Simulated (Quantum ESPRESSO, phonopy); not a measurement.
## BaS: B_T against temperature, fitted and tested on a withheld row

System: BaS, 1 Ba and 1 S in the cell, space group Fm-3m. Cell as run: a = 4.504, b = 4.504, c = 4.504 Å, angles 60.0, 60.0, 60.0°, 2 atoms. From the study “BaS (Fm-3m): phonons against volume”.

Method: DFT PBE+D3(BJ), scalar-relativistic, plane waves, GBRV ultrasoft pseudopotentials (Quantum ESPRESSO 7.5). Settings shared by all rows: cutoff 40 Ry.

Phonopy-qha, vinet fit of F(V) at each temperature; no electronic free energy.

The table, with one value held back:

| temperature (K) | B_T (GPa) |
| --- | --- |
| 100 | 43.54 |
| 150 | 43.02 |
| 200 | 42.46 |
| 250 | 41.89 |
| 300 | ? |
| 350 | 40.71 |
| 400 | 40.10 |
| 450 | 39.49 |
| 500 | 38.87 |
| 550 | 38.24 |
| 600 | 37.59 |
| 650 | 36.94 |
| 700 | 36.28 |
| 750 | 35.61 |

Q: Fit the rows given and predict the B_T at temperature = 300 K.

**Law.** Once most modes are excited, both the growth of the volume and the vibrations' own part of the curvature go almost in proportion to T, so B_T is close to a straight line. Only rows from 300 K up are used. In symbols, B_T = c0 + c1 τ, τ = T/100 K, with B_T in GPa.

**Fit.** Least squares on 9 rows: the means are 5.5 for τ and 38.2033 for the value; the sums about the means are Sxx = 15 and Sxy = -19.12. So c1 = Sxy/Sxx = -1.2747 and c0 = 38.2033 − c1 × 5.5 = 45.214.

| temperature (K) | τ | computed | fit | computed − fit |
| --- | --- | --- | --- | --- |
| 350 | 3.5 | 40.71 | 40.753 | -0.043 |
| 400 | 4 | 40.10 | 40.115 | -0.015 |
| 450 | 4.5 | 39.49 | 39.478 | 0.012 |
| 500 | 5 | 38.87 | 38.840 | 0.029 |
| 550 | 5.5 | 38.24 | 38.203 | 0.037 |
| 600 | 6 | 37.59 | 37.566 | 0.024 |
| 650 | 6.5 | 36.94 | 36.928 | 0.012 |
| 700 | 7 | 36.28 | 36.291 | -0.011 |
| 750 | 7.5 | 35.61 | 35.654 | -0.044 |

The modulus falls by 1.27 GPa for each 100 K, 3.1 % of its value at 300 K.

**Prediction.** At temperature = 300 K, τ = 3, so the law predicts 41.390 GPa. The computed value is 41.30 GPa, 0.090 below the prediction (0.2 % of it). The row lies beyond the fitted rows, so this is an extrapolation. The miss is 3.2 times the rms residual of the fit, 0.028.

Wall times in the study that this comes from, which may hold more runs than are used here (PBE+D3(BJ), BaS, cutoff 40 Ry), on shared hosts:

| program | run | atoms | k-mesh | supercell | hardware | runs | wall time |
| --- | --- | --- | --- | --- | --- | --- | --- |
| Quantum ESPRESSO's pw.x | SCF | 2 | 6×6×6 | – | 8 MPI ranks of Intel Xeon at 2.70GHz | 1 | 4.6 s |
| Quantum ESPRESSO's pw.x | cell relaxation | 2 | 8×8×8 | – | 8 MPI ranks of Intel Xeon at 2.70GHz | 1 | 20 s |
| Quantum ESPRESSO's pw.x | SCF | 2 | 8×8×8 | – | 8 MPI ranks of Intel Xeon at 2.70GHz | 6 | 5.6 to 6.8 s each |
| Quantum ESPRESSO's d3hess.x | Hessian of the dispersion term | 2 | 8×8×8 | – | 1 thread of Intel Xeon at 2.70GHz | 6 | 2.1 to 2.4 s each |
| Quantum ESPRESSO's ph.x | phonons by linear response | 2 | 8×8×8 | – | 8 MPI ranks of Intel Xeon at 2.70GHz | 6 | 64 to 82 s each |
| Quantum ESPRESSO's pw.x | SCF | 16 in the unit cell | 3×3×3 | 2×2×2 | 4 MPI ranks of Intel Xeon at 2.70GHz | 7 | 2.3 to 3 min each |

Each time is that of one step. Some steps read the files of earlier runs, which need not all be listed here.

[Hosts, paths, dates, database ids (printed as entryN), source tags and the programs' standing remarks are cut or masked in the printed files.]

[A step with changed settings may run another functional than the one named; its input shows which.]

[Pressures of single members of a volume series are the stress at the run's cutoff; with an incomplete basis they can lie off −dE/dV of the same runs, and they are not shown converged.]
